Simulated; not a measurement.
# Al2O3 (R-3c): V_Al, q = +1, part 2 of 2

Aim: the structure, spin and electronic states of V_Al in Al2O3 (R-3c) with charge +1. The model is a cell of 80 host atoms with 1 Al taken out.

Plane-wave PAW DFT, PBEsol and r2SCAN; relaxation and single points of a defect supercell at fixed charge in a uniform background.

So far: The structure; Relaxation, PBEsol.

## Step 3: Levels and charges at this geometry

Level of this step: plane-wave PAW DFT, PBEsol; single point of a charged defect supercell on the structure relaxed with PBEsol; PAW set soft_1.

Defect states can disperse in a cell of this size, so the energy is taken again at a 2×2×2 shifted mesh, on the relaxed structure. This run also reports how far each state near the gap is spread, and the spin density at the nuclei.

The sampling is now a 2×2×2 shifted mesh.

File qp1_M2.point/input.yaml:

```yaml
crystal:
  checkpoint: "../qp1_M2.relax.run"
  host: checkpoint
total_charge: 1
basis:
  ecutwfc: 420
  xc_grid: 2
hamiltonian:
  xc: pbesol
  pseudopotentials: { kind: paw, paw: { folder: soft_1 }, xc_functional: pbe }
kpoints:
  mp_grid: { grid: [2, 2, 2], shift: [0.5, 0.5, 0.5] }
magnetization:
  spin_polarized: true
  initial_magnetization: 2
  spin_locking: { lock_magnetization: hard }
scf:
  occupations: { method: fermi_dirac, width: 0.01 }
  max_iter: 100
output:
  forces: true
  eigenvalues: true
  charged_corrections:
    epsilon: [3.29, 3.29, 3.26]
    static_epsilon: [9.66, 9.66, 11.75]
    defect_position: [0.426023, 0.426023, 0.426023]
  eigenstates: { localisation: true }
  populations: true
  efg: {}
checkpoint:
  read: "../qp1_M2.relax.run"
  write: "../qp1_M2.point.run"
  compress: false
  write_wavefunctions: false
  write_every: 100000
```

Launch:

```sh
$ dft run input.yaml --threads 4 --pin off --max-ram 7536MiB --backend cpu --events-out ev --progress --plain --runs-dir out
```

Numbers of over 12 decimals in the logs are rounded to 6 here.

What it wrote:

```text
[...]
crystal.checkpoint: the structure is that of <dir>, a `relax` run, at its step 10: its result, under pbesol at a charge of 1 e; 79 atoms read, 0 with a starting moment; crystal.structure_sha256 for this input is
[...]
Crystal: 79 atoms, lattice volume = 684.717 Å³
Basis set: ecut = 420 eV, 13355 PW (Γ), exchange–correlation on 144×144×144 points (8 copies of the dense FFT grid, shifted against one another)
Bands: 270, of which v1, the nominal top of the filled ones, is band 190 counted from 1 (189 counted from 0)
Symmetry: 1 space group operations
[...]
k-points: 4 of 8 (time reversal used)
[...]
Stability of the state it starts from, as read at its close in the collinear treatment: not read negative (Ritz values of 1 − χ₀K, real part plus size of imaginary part, from 1.0 to 1.2, by its mixing steps under no symmetry); [...]
Starting moments: Σ|m| = 2 μB on 79 of 79 sites; this step starts from the density that it was given
[...]
iter 1 solved again at ethr=1.95e-5 eV; its pass at ethr=3.10e-3 eV (dr2=7.42e-2 eV) is discarded
[...]
SCF iter  18: F=-43301.523956 eV  HF=-43301.523956 eV  |F-HF|=1.07e-8  |Δ(HF+E_count)|=  3.86e-10  Δρ=1.16e-6 (↑2.46e-7 ↓1.16e-6)  dr2=1.31e-8  dr2_m=2.11e-9  M=2.000 μB ∫|m|=3.707 μB  ethr=6.20e-12  ⟨swp⟩=2.1  Hψ=3692  notcnv=0
SCF 1 converged in 18 iterations: F = -43301.523956 eV  dr2 = 1.31e-8
[...]
SCF converged after 18 iterations
[...]
Magnetization: 2.0000 μB (191.0000 up, 189.0000 down)
Absolute magnetization: 3.7138 μB (∫|ρ↑−ρ↓|, with the PAW one-centre terms)
[...]
Per-site moments (μB) at R_I (Å): [(-0.000302492, 0.779075), (-0.00013045, 0.768052), (0.000126326, 0.765267), [... 76 left out ...]
Free energy (F): -43301.523956 eV
[...]
Internal energy: -43301.519176 eV  (E = F + TS)
E sigma→0 (E₀):  -43301.521566 eV
Entropy (-TS):   -0.004780 eV (-0.061 meV/atom)
Fermi energy:    7.313999 (↑ 7.192609, ↓ 7.373372) eV
[...]
--- Forces (eV/Å), atoms counted from 1 ---
  atom   1  Al     0.00927804    -0.07188547     0.09057963
  atom   2  Al    -0.02078505    -0.00756912    -0.04382515
  [... 14 atoms left out ...]
  atom  17  O      0.01889563    -0.03196492    -0.01870392
  [... 1 atom left out ...]
  atom  19  O     -0.06198734    -0.01150076    -0.04560310
  [... 4 atoms left out ...]
  atom  24  O     -0.12306702    -0.01604795     0.06019717
  atom  25  O     -0.01387899    -0.00248022    -0.06872012
  [... 6 atoms left out ...]
  atom  32  Al     0.03470133    -0.02318165    -0.05853530
  [... 13 atoms left out ...]
  atom  46  O      0.12824434    -0.04240125     0.07454773
  [... 1 atom left out ...]
  atom  48  O      0.02308168     0.02778568    -0.04727714
  [... 3 atoms left out ...]
  atom  52  Al     0.02810093     0.00450256    -0.00087602
  [... 9 atoms left out ...]
  atom  62  Al     0.00076624     0.03985931    -0.04868880
  [... 17 atoms left out ...]
  max |Σ_I F_I| component: 1.65e-5 eV/Å
--- PAW observables at the nuclei: V_zz in 10²¹ V/m², potentials from the cell's mean, atoms counted from 1 ---
  atom   1  Al V_zz =    +0.626794   η = 0.4167   by run symmetry: allowed
            electrostatic potential = -1231.325660 V   contact ρ = 10081.409971 e/Å³   contact ρ_s (e/Å³): all electrons -0.021335, valence -0.021795
  [... 30 lines on atoms farther from the defect left out ...]
  atom  17  O  V_zz =    +9.501417   η = 0.3030   by run symmetry: allowed
[...]
atom  19  O  V_zz =    +8.222700   η = 0.4212   by run symmetry: allowed
[...]
atom  24  O  V_zz =    +2.676509   η = 0.5883   by run symmetry: allowed
[...]
atom  25  O  V_zz =    +9.803453   η = 0.4219   by run symmetry: allowed
[...]
atom  32  Al V_zz =    +0.367363   η = 0.9753   by run symmetry: allowed
[...]
atom  46  O  V_zz =    +4.146764   η = 0.6933   by run symmetry: allowed
[...]
atom  48  O  V_zz =    +7.680659   η = 0.4755   by run symmetry: allowed
[...]
atom  52  Al V_zz =    -0.570579   η = 0.8452   by run symmetry: allowed
[...]
atom  62  Al V_zz =    -0.400583   η = 0.6228   by run symmetry: allowed
[...]
F Makov-Payne    = n/a  (the rows are of the electrons' constant alone; dft place-levels tells what screens the charge)
[...]
--- Band table (eV; the first three rows and the last of 8) ---
[...]
[... further k-points left out ...]
--- Löwdin populations: 79 sites ---
  site symbol       q [e]    m [muB]
     0     Al      1.7366    -0.0019
     1     Al      1.7396    -0.0011
  [... 14 atoms left out ...]
    16      O      6.5492    -0.4947
  [... 1 atom left out ...]
    18      O      6.5941     0.4300
  [... 4 atoms left out ...]
    23      O      6.6447     0.2683
    24      O      6.5705     0.4972
  [... 6 atoms left out ...]
    31     Al      1.7277    -0.0123
  [... 13 atoms left out ...]
    45      O      6.6363     0.3414
  [... 1 atom left out ...]
    47      O      6.5974     0.4216
  [... 3 atoms left out ...]
    51     Al      1.7288     0.0014
  [... 9 atoms left out ...]
    61     Al      1.7250    -0.0157
  [... 17 atoms left out ...]
  spilling = 0.007703 (of n_electrons = 380.000000)
```

The job ended after 3.2 min (4 threads of Intel Xeon Platinum 8259CL at 2.50GHz (Skylake/Cascade Lake), shared host; peak memory 4 GiB).

In the SCF lines HF is the Harris–Foulkes energy and dr2 the Hartree energy of the density residual, in eV; the loop may stop once dr2 is under the threshold and the program's other checks hold. Hψ counts applications of the Hamiltonian.

Under PBEsol at a 2×2×2 shifted mesh the largest force component on this structure is 0.15 eV/Å, so it isn't at rest in these settings.

States next to the filling edge at the first k-point, on the run's own zero (eigenstates.tsv). The participation number counts the atoms that a state is spread over, of 79; bands count from 0.

```csv
spin,band,energy (eV),occupation,participation,largest share on,share
down,183,6.950,1.00,36.9,O34,0.05
down,184,6.961,1.00,40.0,O45,0.05
down,185,7.023,1.00,42.8,O25,0.05
down,186,7.057,1.00,36.1,O19,0.06
down,187,7.096,1.00,34.1,O48,0.09
down,188,7.352,0.89,9.6,O46,0.21
down,189,7.423,0.01,7.2,O46,0.27
down,190,7.639,0.00,7.3,O25,0.24
down,191,7.661,0.00,8.9,O48,0.20
down,192,13.674,0.00,77.9,O36,0.02
down,193,15.139,0.00,77.5,O14,0.02
up,185,6.911,1.00,33.8,O35,0.07
up,186,6.921,1.00,39.9,O69,0.05
up,187,6.949,1.00,35.0,O46,0.07
up,188,6.981,1.00,30.7,O24,0.11
up,189,7.085,1.00,43.5,O48,0.05
up,190,7.114,1.00,45.3,O47,0.04
up,191,7.300,0.00,4.4,O17,0.44
up,192,13.655,0.00,78.0,O67,0.02
up,193,15.120,0.00,77.6,O47,0.02
up,194,16.144,0.00,65.8,Al71,0.02
up,195,16.351,0.00,60.6,O15,0.03
```

Valence electrons by atom (Löwdin), nearest atoms first, with the excess over far atoms of the same element, which can also hold differences between inequivalent host sites (the log counts sites from 0):

```csv
atom,distance from the centre (Å),electrons,excess
O19,2.01,6.594,-0.162
O48,2.01,6.597,-0.159
O25,2.03,6.571,-0.186
O24,2.10,6.645,-0.112
O46,2.14,6.636,-0.120
O17,2.17,6.549,-0.207
Al1,2.60,1.737,-0.001
Al32,2.72,1.728,-0.009
```

The largest moments in the atoms' spheres: O25 0.40, O17 -0.40, O19 0.34, O48 0.34, O46 0.27, O24 0.21 μB.

Isotropic hyperfine couplings from the contact spin densities (Fermi contact term with core polarisation, no dipolar part), the largest:

```csv
atom,isotope,distance from the centre (Å),contact spin density (e/Å³),A (MHz)
Al62,27Al,2.73,-0.133,-11.5
O25,17O,2.03,0.250,-11.2
O19,17O,2.01,0.240,-10.8
Al32,27Al,2.72,-0.115,-9.9
O48,17O,2.01,0.220,-9.9
O17,17O,2.17,-0.213,9.6
Al13,27Al,3.57,0.106,9.1
Al63,27Al,3.53,-0.0966,-8.3
Al20,27Al,3.25,-0.0860,-7.4
Al53,27Al,3.52,-0.0859,-7.4
```

## Step 4: Single point, r2SCAN

r2SCAN on the same structure is run to see how far the result rests on the functional, though not on the errors that semilocal functionals share; the sampling changes too, to one point at (¼, ¼, ¼), so differences hold both changes.

The sampling is now one point at (¼, ¼, ¼).

File qp1_M2.r2scan/input.yaml:

```yaml
crystal:
  checkpoint: "../qp1_M2.relax.run"
  host: checkpoint
total_charge: 1
basis:
  ecutwfc: 500
  xc_grid: 2
hamiltonian:
  xc: r2scan
  pseudopotentials: { kind: paw, paw: { folder: soft_1 } }
kpoints:
  mp_grid: { grid: [1, 1, 1], shift: [0.25, 0.25, 0.25] }
magnetization:
  spin_polarized: true
  initial_magnetization: 2
  spin_locking: { lock_magnetization: hard }
scf:
  occupations: { method: fermi_dirac, width: 0.01 }
  max_iter: 100
output:
  forces: true
  eigenvalues: true
  charged_corrections:
    epsilon: [3.29, 3.29, 3.26]
    static_epsilon: [9.66, 9.66, 11.75]
    defect_position: [0.426023, 0.426023, 0.426023]
checkpoint:
  write: "../qp1_M2.r2scan.run"
  compress: false
  write_wavefunctions: false
  write_every: 100000
```

What it wrote:

```text
[...]
Warning: This run holds its total moment fixed (magnetization.spin_locking.lock_magnetization: hard) and mixes its density by anderson or broyden (scf.mixing.algorithm, typed or taken by auto). [...]
[...]
Crystal: 79 atoms, lattice volume = 684.717 Å³
Basis set: ecut = 500 eV, 17407 PW (Γ), exchange–correlation on 150×150×150 points (8 copies of the dense FFT grid, shifted against one another)
Bands: 270, of which v1, the nominal top of the filled ones, is band 190 counted from 1 (189 counted from 0)
Symmetry: 1 space group operations
[...]
k-points: 1
[...]
Starting moments: Σ|m| = 2.53645 μB on 6 of 79 sites
[...]
Fermi energy:    7.226581 (↑ 7.022829, ↓ 7.257940) eV
[...]
--- Forces (eV/Å), atoms counted from 1 ---
  atom   1  Al    -0.24764972     0.24165011    -0.35210970
  atom   2  Al    -0.00620902    -0.02926833     0.00234932
  [... 14 atoms left out ...]
  atom  17  O      0.04833999    -0.03232076    -0.01900655
  [... 1 atom left out ...]
  atom  19  O      0.08381433     0.02326062    -0.04362994
  [... 4 atoms left out ...]
  atom  24  O      0.13021685    -0.01804557     0.02514547
  atom  25  O     -0.00499089    -0.03783230    -0.03888610
  [... 6 atoms left out ...]
  atom  32  Al    -0.26112092    -0.06963455    -0.04531731
  [... 13 atoms left out ...]
  atom  46  O     -0.02011072    -0.03056681     0.02166546
  [... 1 atom left out ...]
  atom  48  O     -0.09833490    -0.01887033    -0.08337574
  [... 3 atoms left out ...]
  atom  52  Al     0.55495713    -0.11260242     0.23370992
  [... 9 atoms left out ...]
  atom  62  Al     0.04298345     0.31901545    -0.11459326
  [... 17 atoms left out ...]
  max |Σ_I F_I| component: 1.58e-3 eV/Å
[...]
--- Band table (eV) ---
[...]
[key lines of the parts left out:]
SCF converged after 34 iterations
Magnetization: 2.0000 μB (191.0000 up, 189.0000 down)
Free energy (F): -44178.868620 eV
```

Elapsed: 2.3 min, on 4 threads; peak memory 2.9 GiB; 8.8 min of CPU time.

Under r2SCAN at one point at (¼, ¼, ¼) the largest force component on this structure is 0.55 eV/Å, so it isn't at rest in these settings. Filled and empty levels lie 0.01 eV apart, against -0.04 eV under PBEsol at the same k-points.

The largest moments in the atoms' spheres: O17 -0.51, O25 0.46, O19 0.39, O48 0.38, O46 0.31, O24 0.23 μB.

From the caveats of place-levels on the PBEsol run of this state at a 2×2×2 shifted mesh, each cut to its opening words:

- charge +1 (2 μB): it parts from the run at its places by a charge that spreads by about 2.4 Å along one vector (1.4 Å or more is wide), by its potential at epsilon [3.29, 3.29, [...]
- charge +1 (2 μB): a band-filling correction moves a carrier to the host's band edge, which changes its energy by -0.033 eV
- charge +1 (2 μB): its displacements don't fall off away from the defect: farther atoms stand 0.016 Å off the host's places
- charge +1 (2 μB): its moments are held at its close (magnetization.spin_locking), by a field of 0.050 eV a Bohr magneton, and its energy and levels are of the state that this [...]

## Step 5: Summary of results

```json
{
 "charge": "+1",
 "total moment": "2.00 μB, locked in the input",
 "energy gained in the first finished relaxation of this state as set up": "2.71 eV, from the randomly displaced start",
 "largest displacement from the ideal sites (PBEsol)": "0.20 Å",
 "atoms nearest to the centre (PBEsol)": "O 2.01, O 2.01, O 2.03, O 2.10, O 2.14, O 2.17 Å",
 "states at the filling edge": "filled in part",
 "largest moment in an atom's sphere": "-0.51 μB on O17; 1 other comes within a tenth of that"
}
```

At charge +1 the cell relaxes by 2.71 eV from its start (a figure that depends in part on that start) in its first finished relaxation; after the last one (PBEsol) atoms stand up to 0.20 Å from the ideal sites. place-levels (PBEsol) holds charge +1 at 2 μB (lowest) and 0 μB (0.33 eV over the lowest), and puts (+1/0) at 0.00 eV (with band filling) above the valence top, with a gap of 6.04 eV. The energy fell by 2.713 eV from the randomly displaced start; against the sites as typed, O17 ends farthest off, by 0.20 Å, once the mean shift is taken out. Under PBEsol at a 2×2×2 shifted mesh the largest force component on this structure is 0.15 eV/Å, so it isn't at rest in these settings. Against a neutral run at the same places, place-levels reads the difference in charge as wide (2.37 Å where it is widest against the cell, wide from 1.36 Å); the carrier so read can be that of either run. Under PBEsol at a 2×2×2 shifted mesh, some levels at the filling edge are filled in part, under a smearing of 0.01 eV. Under PBEsol at a 2×2×2 shifted mesh, the place-levels run that reads this state adds a band-filling term of -0.03 eV, which it does where it finds carriers beyond a band edge of the host. What this leaves open: PBEsol makes the gap too small and tends to spread out bound carriers; force components of up to 0.15 eV/Å remain in a run at the final settings.

[Logs are printed without paths, hosts, clocks, repeated set-up lines and the standing remarks that a program may print on its own settings, such as how far it seeks lower states.]

[Hosts, paths, dates, database ids (printed as entryN), source tags and the programs' standing remarks are cut or masked in the printed files.]

[A defect's name tells the site on which it was built; relaxed atoms can leave that site.]

[For some hosts the program warned that the k-mesh of the response run may be too coarse for force constants and the static dielectric constant; such warnings are not shown here.]
